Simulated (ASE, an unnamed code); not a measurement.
# Cubic perovskite-type RbCaH3, size series (3645 atoms): a single point

Aim: energy and forces of cubic perovskite-type RbCaH3, size series (3645 atoms) at a fixed geometry.

Main program and level: unnamed code; Kohn-Sham DFT, PBEsol, PAW (set soft_2), localised support functions (medium).

## (1) Set-up

The cell holds 3645 atoms: 729 Rb, 729 Ca and 2187 H. Cell: a = 40.923 Å, b = 40.923 Å, c = 40.923 Å, α = 90.0°, β = 90.0°, γ = 90.0°. It derives from RbCaH3 (cubic perovskite-type), repeated 9×9×9. Cubic perovskite-type RbCaH3 (cell 4.547, 4.547, 4.547, 90, 90, 90), 9 x 9 x 9 conventional cells; every coordinate displaced by a Gaussian of 0.05 Å.

Limits known from the start: The Brillouin zone is sampled at Γ only, in a cell whose shortest periodic width is 41 Å.

## (2) Support functions medium

One self-consistent run at the given positions yields energy and forces.

input.yaml

```yaml
crystal:
  lattice:
    - [40.923, 0.0, 0.0]
    - [0.0, 40.923, 0.0]
    - [0.0, 0.0, 40.923]
  atoms:
    - { symbol: Rb, position: [0.00233, 0.00111, 0.0003] }
    - { symbol: Ca, position: [0.05624, 0.05492, 0.05767] }
    - { symbol: H, position: [0.0547, 0.05389, 0.99857] }
    - { symbol: H, position: [0.00028, 0.05642, 0.05708] }
    - { symbol: H, position: [0.05627, 0.99814, 0.05577] }
    - { symbol: Rb, position: [0.00023, 0.99752, 0.11036] }
    - { symbol: Ca, position: [0.0538, 0.0541, 0.16648] }
    - { symbol: H, position: [0.05573, 0.05483, 0.10913] }
    - { symbol: H, position: [0.99973, 0.05639, 0.16679] }
    - { symbol: H, position: [0.05199, 0.99937, 0.1668] }
    - { symbol: Rb, position: [0.99876, 0.00065, 0.2229] }
    - { symbol: Ca, position: [0.05566, 0.05688, 0.27832] }
    - { symbol: H, position: [0.05719, 0.05627, 0.22206] }
    - { symbol: H, position: [0.99978, 0.05608, 0.28019] }
    - { symbol: H, position: [0.0528, 0.99818, 0.276] }
    - { symbol: Rb, position: [0.00177, 0.99941, 0.33394] }
    - { symbol: Ca, position: [0.05389, 0.0558, 0.38888] }
    - { symbol: H, position: [0.05388, 0.05332, 0.33367] }
    - { symbol: H, position: [0.9989, 0.05663, 0.38944] }
    - { symbol: H, position: [0.05731, 0.99896, 0.38819] }
    - { symbol: Rb, position: [0.999, 0.99937, 0.44449] }
    - { symbol: Ca, position: [0.05605, 0.05474, 0.50279] }
    - { symbol: H, position: [0.05657, 0.05497, 0.44288] }
    - { symbol: H, position: [0.00119, 0.05595, 0.49893] }
    - { symbol: H, position: [0.05541, 0.99773, 0.50023] }
    - { symbol: Rb, position: [0.99922, 0.00183, 0.55281] }
    - { symbol: Ca, position: [0.05653, 0.05535, 0.61068] }
    - { symbol: H, position: [0.055, 0.05565, 0.5581] }
    - { symbol: H, position: [0.99999, 0.05489, 0.60906] }
    - { symbol: H, position: [0.05506, 0.99831, 0.61165] }
    - { symbol: Rb, position: [0.99928, 0.9996, 0.66706] }
    - { symbol: Ca, position: [0.05519, 0.05581, 0.72173] }
    [... 3607 atom lines left out ...]
    - { symbol: H, position: [0.94266, 0.88743, 0.83283] }
    - { symbol: Rb, position: [0.891, 0.88872, 0.88791] }
    - { symbol: Ca, position: [0.94592, 0.9446, 0.94447] }
    - { symbol: H, position: [0.9447, 0.94364, 0.88721] }
    - { symbol: H, position: [0.88845, 0.94409, 0.94427] }
    - { symbol: H, position: [0.94583, 0.89005, 0.94382] }
kpoints:
  mp_grid: { grid: [1, 1, 1] }
hamiltonian:
  xc: pbesol
scf:
  occupations: { method: gaussian, width: 0.025 }
  eigensolver: { kind: { support_functions: { accuracy: medium } } }
  max_iter: 150
output:
  forces: true
```

Run with:

```sh
$ dft run input.yaml --threads 32 --pin off --max-ram 143360MiB --backend cuda --events-out ev --progress --plain --runs-dir out
```

Numbers of over 12 decimals in the logs are rounded to 6 here.

What it wrote:

```text
Warning: scf.eigensolver.kind.support_functions: disabling space-group detection — the functions' gradient is summed over unrotated k-points, so no spatial operation reduces the k-mesh or symmetrises the density; time reversal is kept, so that k and −k are solved as one point where they differ and the mesh holds both, and exact exchange and, on two spinor components, a DFT+U term hold to it where the run has them: [...]
settings of this run that can trade accuracy for cost: scf.eigensolver.kind.support_functions [...]
Engine: dft, aarch64-unknown-linux-gnu
Pseudopotentials: kind: paw
Pseudopotential: Rb, paw, valence charge 9, recommended cutoff 420 eV (normal), Rb.paw
Pseudopotential: Ca, paw, valence charge 10, recommended cutoff 420 eV (normal), Ca.paw
Pseudopotential: H, paw, valence charge 1, recommended cutoff 420 eV (normal), H.paw
[... 3 lines on functional and potentials left out ...]
device memory: the entry about to start is reckoned to put 57.0 GiB on a device that reports 182.5 GiB free
GPU FFT provider: cuFFT
GPU libraries: cuBLAS 13.8.1, cuFFT 12.4.0, cuSOLVER 12.3.2
GPU matrix products: emulated (plane waves: as basis.precision tells), large ones in fixed point in workspaces of 1.00 GiB
Crystal: 3645 atoms, lattice volume = 68533.418 Å³
Basis set: ecut = 420 eV, 1340017 PW (Γ), exchange–correlation on 576×576×576 points (8 copies of the dense FFT grid, shifted against one another)
Bands: 9623, of which v1, the nominal top of the filled ones, is band 8019 counted from 1 (8018 counted from 0)
Symmetry: 1 space group operations
k-points: 1
[... 9 lines on functional and potentials left out ...]
Initial density: superposition of atomic densities (chi_scale 0.1, normalization cell, long waves kept (reshape's long-wave potential 0.03 eV rms))
Initial wavefunctions: pseudopotential atomic-orbital guess
GPU buffer pool allocated for 23887872 grid points (all kernels)
Eigensolver: Support functions (medium, 180×180×180 points, laid for a spacing of at most 0.237286 Å, radius 3.990587 Å, 1 species' potentials softened for the grid, 3 wholly corrected for its errors in the mean over positions, 3 with the egg-box correction, energy correction by stochastic trace)
Functional: x = pbesol(κ = 0.804, μ = 0.123457), c = pbesol(β = 0.046)
SCF iter   1: F=—  HF=-3688146.765229 eV  |F-HF|=—  |Δ(HF+E_count)|=         —  Δρ=5.57e-2  dr2=2.53e3  ethr=1.00e-1
preconditioner: auto → Resta (q_TF=auto, 2.142 Å⁻¹)  ε∞=6.7  [insulator: Δε(μ)=4.940 eV  Ē_g=11.153 eV  σ=0.025 eV  W_gap=1.00  n_scr=11362 (ndim 8)  ℏωp=13.3 eV  f_vac=0.000  D(μ)=0.00/eV (n_scr^D=0)  ε∞_Penn≈2.4]
SCF iter   2: F=—  HF=-3688341.654415 eV  |F-HF|=—  |Δ(HF+E_count)|=    1.95e2  Δρ=1.65e-2  dr2=1.68e2  ethr=1.58e-2
SCF iter   3: F=—  HF=-3688420.686364 eV  |F-HF|=—  |Δ(HF+E_count)|=    7.90e1  Δρ=6.86e-3  dr2=5.70e1  ethr=1.04e-3  κ⁻¹=1.0e0(r=1)
SCF iter   4: F=—  HF=-3688415.003773 eV  |F-HF|=—  |Δ(HF+E_count)|=    5.68e0  Δρ=2.83e-3  dr2=5.59e0  ethr=3.56e-4  κ⁻¹=3.2e-2(r=2)
SCF iter   5: F=—  HF=-3688415.863941 eV  |F-HF|=—  |Δ(HF+E_count)|=   8.60e-1  Δρ=8.83e-4  dr2=7.23e-1  ethr=3.49e-5  κ⁻¹=1.2e-2(r=3)
SCF iter   6: F=—  HF=-3688416.483835 eV  |F-HF|=—  |Δ(HF+E_count)|=   6.20e-1  Δρ=2.31e-4  dr2=4.26e-2  ethr=4.51e-6  κ⁻¹=2.5e-4(r=4)
SCF iter   7: F=—  HF=-3688417.051056 eV  |F-HF|=—  |Δ(HF+E_count)|=   5.67e-1  Δρ=6.64e-5  dr2=2.65e-3  ethr=2.65e-7  κ⁻¹=1.6e-5(r=5)
SCF iter   8: F=—  HF=-3688417.202202 eV  |F-HF|=—  |Δ(HF+E_count)|=   1.51e-1  Δρ=1.25e-5  dr2=1.26e-4  ethr=1.65e-8  κ⁻¹=6.5e-7(r=6)
SCF iter   9: F=—  HF=-3688417.297251 eV  |F-HF|=—  |Δ(HF+E_count)|=   9.50e-2  Δρ=6.93e-6  dr2=3.89e-5  ethr=7.86e-10  κ⁻¹=9.0e-8(r=7)
SCF iter  10: F=—  HF=-3688417.362890 eV  |F-HF|=—  |Δ(HF+E_count)|=   6.56e-2  Δρ=3.84e-6  dr2=7.76e-6  ethr=2.43e-10  κ⁻¹=4.8e-8(r=7)
SCF iter  11: F=-3688417.362890 eV  HF=-3688417.362890 eV  |F-HF|=7.08e-8  |Δ(HF+E_count)|=   3.54e-8  Δρ=5.73e-7  dr2=3.66e-7  ethr=4.84e-11
SCF 1 converged in 11 iterations: F = -3688417.855458 eV  dr2 = 3.66e-7
  greatest PAW one-centre occupation: 0.996 electrons in one spin orbital (limit 2), on the Ca atom at site 3191 (counted from 0), in its partial waves of l = 0
SCF converged after 11 iterations
Stability not checked: this state was not tested for a lower state beside it, because the mixer in use, unlike msr1, does not test its closes by its own steps (another_mixer; see scf.mixing.algorithm and scf.lower_state_search)
Free energy (F): -3688417.855458 eV
Harris-Foulkes:  -3688417.855458 eV  (|F-HF|=7.08e-8)
Internal energy: -3688417.855458 eV  (E = F + TS)
E sigma→0 (E₀):  -3688417.855458 eV
Fermi energy:    3.697077 eV
--- Per-component energies (eV) ---
  E_band       = -190298.967506
  E_kinetic    = 370909.560978
  E_local      = -1036398.625739  (includes V_loc(G=0)·N_el)
  E_nonlocal   = 177138.963385
  E_softening  = 0.172393  (part of E_nonlocal)
  E_grid_corr  = -0.452515  (part of E_nonlocal)
  E_hartree    = 311146.521924
  E_xc         = -212110.460703
  E_vxc        = -248057.526721  (∫ρ·V_xc dr)
  E_paw        = -2483888.269218  (= ΣΔE_a)
  E_vpaw       = -76181.946787  (= ΣTr[D̂ρ^β])
  E_aug_tail   = -2.444810  (compensation charges beyond the density's cutoff)
  E_ewald      = -815389.365731
  E_core_change = 176.757032  (= ΣΔE_core)
  E_smearing   = -0.000000  (= −TS)
  E_closure    = -0.000008  (closes the sum)
  E_support_correction = -0.492568  (second-order, or where that is not computed along the SCF)
  E_support_correction_error = 4.9e-2  (of E_support_correction; not in F)
  Σ components = -3688417.855458   (vs F -3688417.855458, Δ=0.00e0)
--- Forces (eV/Å), atoms counted from 1 ---
[... 3645 lines of forces left out ...]
  max |Σ_I F_I| component: 6.78e-2 eV/Å
--- Band table (eV) ---
[... left out ...]
  guard bands above this table: 1393 of the run's 9623 bands (output.publish_guard_bands: true publishes all)
```

Wall time 49 s (1 × NVIDIA GB200 with 32 threads of Arm Neoverse V2, shared host); peak memory 11 GiB; 1.8 min of CPU time.

That memory is the host's; the program planned up to 57 GiB on the GPU. Forces of this run were stored rounded, and per-atom blocks of the log weren't kept.

The program notes that the band table was not solved further than the SCF left it and it switched symmetry off.

Read from the output:

* free energy: -3688417.8555 eV
* free energy per atom: -1011.9116 eV/atom
* SCF cycles: 11
* r.m.s. force component: 0.1967 eV/Å
* longest force: 1.37 eV/Å
* Fermi energy: 3.697 eV
* gap (highest filled to lowest empty level): 2.678 eV

Length of the force by element:

| element | coordination | atoms | mean length of the force (eV/Å) | spread | least | most |
| --- | --- | --- | --- | --- | --- | --- |
| Ca | all | 729 | 0.521 | 0.226 | 0.0529 | 1.37 |
| H | all | 2187 | 0.235 | 0.152 | 0.0147 | 1.01 |
| Rb | all | 729 | 0.139 | 0.0591 | 0.0174 | 0.376 |

The levels nearest the highest filled one (over half full), pooled over k-points and spins:

| level less the highest filled one (eV) | occupation |
| --- | --- |
| -0.138 | 2 |
| -0.114 | 2 |
| -0.113 | 2 |
| -0.111 | 2 |
| -0.0845 | 2 |
| 0 | 2 |
| 2.68 | 0 |
| 2.68 | 0 |
| 2.69 | 0 |
| 2.73 | 0 |
| 2.74 | 0 |
| 2.74 | 0 |

## (3) Structure statistics

These statistics describe the geometry on which the runs were made.

Density 2.27 g/cm³, 18.80 Å³ an atom.

Pair distribution functions g(r), in bins of 0.2 Å:

| r (Å) | total | H-H | H-Ca | H-Rb | Ca-Ca | Ca-Rb | Rb-Rb |
| --- | --- | --- | --- | --- | --- | --- | --- |
| 2.00 | 0.03 | 0.00 | 0.13 | 0.00 | 0.00 | 0.00 | 0.00 |
| 2.20 | 2.27 | 0.00 | 9.45 | 0.00 | 0.00 | 0.00 | 0.00 |
| 2.40 | 1.18 | 0.00 | 4.92 | 0.00 | 0.00 | 0.00 | 0.00 |
| 2.60 | 0.00 | 0.00 | 0.01 | 0.00 | 0.00 | 0.00 | 0.00 |
| 2.80 | 0.00 | 0.00 | 0.00 | 0.00 | 0.00 | 0.00 | 0.00 |
| 3.00 | 0.37 | 0.51 | 0.00 | 0.77 | 0.00 | 0.00 | 0.00 |
| 3.20 | 5.84 | 8.12 | 0.00 | 12.15 | 0.00 | 0.00 | 0.00 |
| 3.40 | 0.74 | 1.02 | 0.00 | 1.57 | 0.00 | 0.00 | 0.00 |
| 3.60 | 0.00 | 0.00 | 0.00 | 0.00 | 0.00 | 0.01 | 0.00 |
| 3.80 | 0.47 | 0.00 | 0.00 | 0.00 | 0.00 | 5.92 | 0.00 |
| 4.00 | 1.06 | 0.00 | 0.00 | 0.00 | 0.00 | 13.19 | 0.00 |
| 4.20 | 0.02 | 0.00 | 0.00 | 0.00 | 0.00 | 0.19 | 0.00 |
| 4.40 | 0.56 | 0.94 | 0.00 | 0.00 | 2.77 | 0.00 | 2.73 |
| 4.60 | 1.58 | 2.62 | 0.00 | 0.00 | 7.98 | 0.00 | 8.00 |
| 4.80 | 0.04 | 0.05 | 0.05 | 0.00 | 0.12 | 0.00 | 0.12 |
| 5.00 | 1.64 | 0.00 | 6.83 | 0.00 | 0.00 | 0.00 | 0.00 |
| 5.20 | 1.13 | 0.00 | 4.71 | 0.00 | 0.00 | 0.00 | 0.00 |
| 5.40 | 0.77 | 1.05 | 0.01 | 1.61 | 0.00 | 0.00 | 0.00 |
| 5.60 | 3.74 | 5.20 | 0.00 | 7.77 | 0.00 | 0.00 | 0.00 |
| 5.80 | 0.13 | 0.18 | 0.00 | 0.27 | 0.00 | 0.00 | 0.00 |
| 6.00 | 0.00 | 0.00 | 0.00 | 0.00 | 0.00 | 0.00 | 0.00 |
| 6.20 | 0.07 | 0.12 | 0.00 | 0.00 | 0.37 | 0.00 | 0.33 |
| 6.40 | 1.76 | 2.92 | 0.00 | 0.00 | 8.88 | 0.00 | 8.76 |
| 6.60 | 0.43 | 0.58 | 0.35 | 0.00 | 1.63 | 0.00 | 1.77 |
| 6.80 | 1.60 | 0.00 | 6.67 | 0.00 | 0.00 | 0.00 | 0.00 |
| 7.00 | 0.53 | 0.40 | 1.02 | 0.59 | 0.00 | 0.00 | 0.00 |
| 7.20 | 2.34 | 3.25 | 0.00 | 4.89 | 0.00 | 0.01 | 0.00 |
| 7.40 | 0.51 | 0.21 | 0.00 | 0.31 | 0.00 | 4.55 | 0.00 |

Bonds by pair of elements; cutoffs follow the first minimum of g(r), held within bounds set by covalent radii, and pairs that aren't listed don't count as bonded:

| pair A-B | cutoff (Å) | bonds | mean length (Å) | spread (Å) | shortest (Å) | B about A | A about B |
| --- | --- | --- | --- | --- | --- | --- | --- |
| H-Ca | 2.83 | 4374 | 2.28 | 0.072 | 2.03 | 2 | 6 |
| H-Rb | 3.64 | 8748 | 3.22 | 0.07 | 2.92 | 4 | 12 |

How many atoms have how many bonded neighbours:

| element | mean | 6 | 12 |
| --- | --- | --- | --- |
| Ca | 6 | 729 | 0 |
| H | 6 | 2187 | 0 |
| Rb | 12 | 0 | 729 |

Bond angles, per cent of each kind in bins of 5°:

| angle (°) | Ca-H-Rb | Rb-H-Rb | H-Ca-H | Ca-H-Ca |
| --- | --- | --- | --- | --- |
| 80–85 | 0.8 | 0.1 | 1.6 | 0.0 |
| 85–90 | 50.3 | 33.4 | 39.1 | 0.0 |
| 90–95 | 47.7 | 33.1 | 37.5 | 0.0 |
| 95–100 | 1.2 | 0.1 | 1.8 | 0.0 |
| 100–105 | 0.0 | 0.0 | 0.0 | 0.0 |
| 105–110 | 0.0 | 0.0 | 0.0 | 0.0 |
| 110–115 | 0.0 | 0.0 | 0.0 | 0.0 |
| 115–120 | 0.0 | 0.0 | 0.0 | 0.0 |
| 120–125 | 0.0 | 0.0 | 0.0 | 0.0 |
| 125–130 | 0.0 | 0.0 | 0.0 | 0.0 |
| 130–135 | 0.0 | 0.0 | 0.0 | 0.0 |
| 135–140 | 0.0 | 0.0 | 0.0 | 0.0 |
| 140–145 | 0.0 | 0.0 | 0.0 | 0.0 |
| 145–150 | 0.0 | 0.0 | 0.0 | 0.0 |
| 150–155 | 0.0 | 0.0 | 0.0 | 0.0 |
| 155–160 | 0.0 | 0.0 | 0.0 | 0.0 |
| 160–165 | 0.0 | 0.0 | 0.0 | 0.0 |
| 165–170 | 0.0 | 0.0 | 0.1 | 0.3 |
| 170–175 | 0.0 | 2.1 | 5.0 | 26.2 |
| 175–180 | 0.0 | 31.2 | 14.9 | 73.5 |

Bond angles (no mean is given where the spread exceeds 20°):

| angle | count | mean (°) | spread (°) |
| --- | --- | --- | --- |
| Ca-H-Rb | 17496 | 90 | 2.2 |
| Rb-H-Rb | 13122 | - | - |
| H-Ca-H | 10935 | - | - |
| Ca-H-Ca | 2187 | 176 | 2 |

First main peaks of g(r), for some of the pairs, lie near 3.21 Å (H-H), 2.27 Å (H-Ca), 3.21 Å (H-Rb), 4.54 Å (Ca-Ca), 3.94 Å (Ca-Rb) and 4.54 Å (Rb-Rb). With the cutoffs above, all Ca atoms have 6, all H atoms have 6 and all Rb atoms have 12 bonded neighbours. The Ca-H-Rb angle averages 90° with a spread of 2°.

Local excerpt of 15 atoms (numbers count through the whole input) about Ca182, which bears the longest force; x, y, z are measured from there.

| atom | x | y | z | distance (Å) | bonds | Fx | Fy | Fz (eV/Å) |
| --- | --- | --- | --- | --- | --- | --- | --- | --- |
| Ca182 | 0.00 | 0.00 | 0.00 | 0.00 | 6 | -0.177 | 0.146 | -1.351 |
| H188 | 0.04 | -0.05 | 2.03 | 2.03 | 6 | 0.082 | 0.084 | 0.932 |
| H589 | 2.22 | -0.01 | -0.20 | 2.23 | 6 | 0.189 | 0.094 | 0.067 |
| H185 | -0.02 | -2.23 | -0.15 | 2.24 | 6 | -0.016 | -0.040 | 0.058 |
| H184 | -2.23 | 0.03 | -0.26 | 2.24 | 6 | -0.216 | 0.033 | 0.166 |
| H230 | -0.04 | 2.38 | -0.22 | 2.39 | 6 | 0.098 | -0.400 | 0.138 |
| H183 | -0.05 | 0.05 | -2.49 | 2.49 | 6 | 0.104 | -0.011 | 0.422 |
| Rb636 | 2.25 | 2.23 | 2.06 | 3.78 | 12 | -0.030 | 0.121 | 0.086 |
| Rb591 | 2.28 | -2.23 | 2.08 | 3.81 | 12 | -0.016 | -0.200 | 0.038 |
| Rb231 | -2.26 | 2.30 | 2.09 | 3.84 | 12 | 0.000 | 0.003 | 0.070 |
| Rb186 | -2.26 | -2.36 | 2.07 | 3.88 | 12 | -0.102 | 0.016 | 0.130 |
| Rb181 | -2.23 | -2.15 | -2.40 | 3.92 | 12 | -0.099 | -0.091 | -0.083 |
| Rb631 | 2.24 | 2.29 | -2.40 | 4.01 | 12 | -0.045 | -0.042 | -0.201 |
| Rb226 | -2.19 | 2.38 | -2.39 | 4.03 | 12 | -0.105 | -0.182 | -0.076 |
| Rb586 | 2.31 | -2.22 | -2.47 | 4.04 | 12 | -0.060 | -0.115 | 0.003 |

The column of bonds counts only the pairs H-Ca within 2.83 Å, H-Rb within 3.64 Å; other neighbours, such as metal atoms beside each other in a compound, aren't counted, and periodic images can show an atom twice.

## (4) Outcome

```
free energy per atom                             : -1011.9116 eV/atom
density                                          : 2.271 g/cm³
r.m.s. force component                           : 0.1967 eV/Å
gap (highest filled to lowest empty level) : 2.678 eV
wall time of the 1 DFT run                       : 49 s
```

**Reading.** Between filled and empty levels lie 2.68 eV (at Γ alone); a semilocal functional tends to put such gaps too low. With the cutoffs above, all Ca atoms have 6, all H atoms have 6 and all Rb atoms have 12 bonded neighbours.

**Limits.** The geometry starts from published positions, was displaced at random and isn't relaxed at this level: its force components are 0.20 eV/Å r.m.s.

[Logs are printed without paths, hosts, clocks, repeated set-up lines and the standing remarks that a program may print on its own settings, such as how far it seeks lower states.]

[Hosts, paths, dates, database ids (printed as entryN), source tags and the programs' standing remarks are cut or masked in the printed files.]
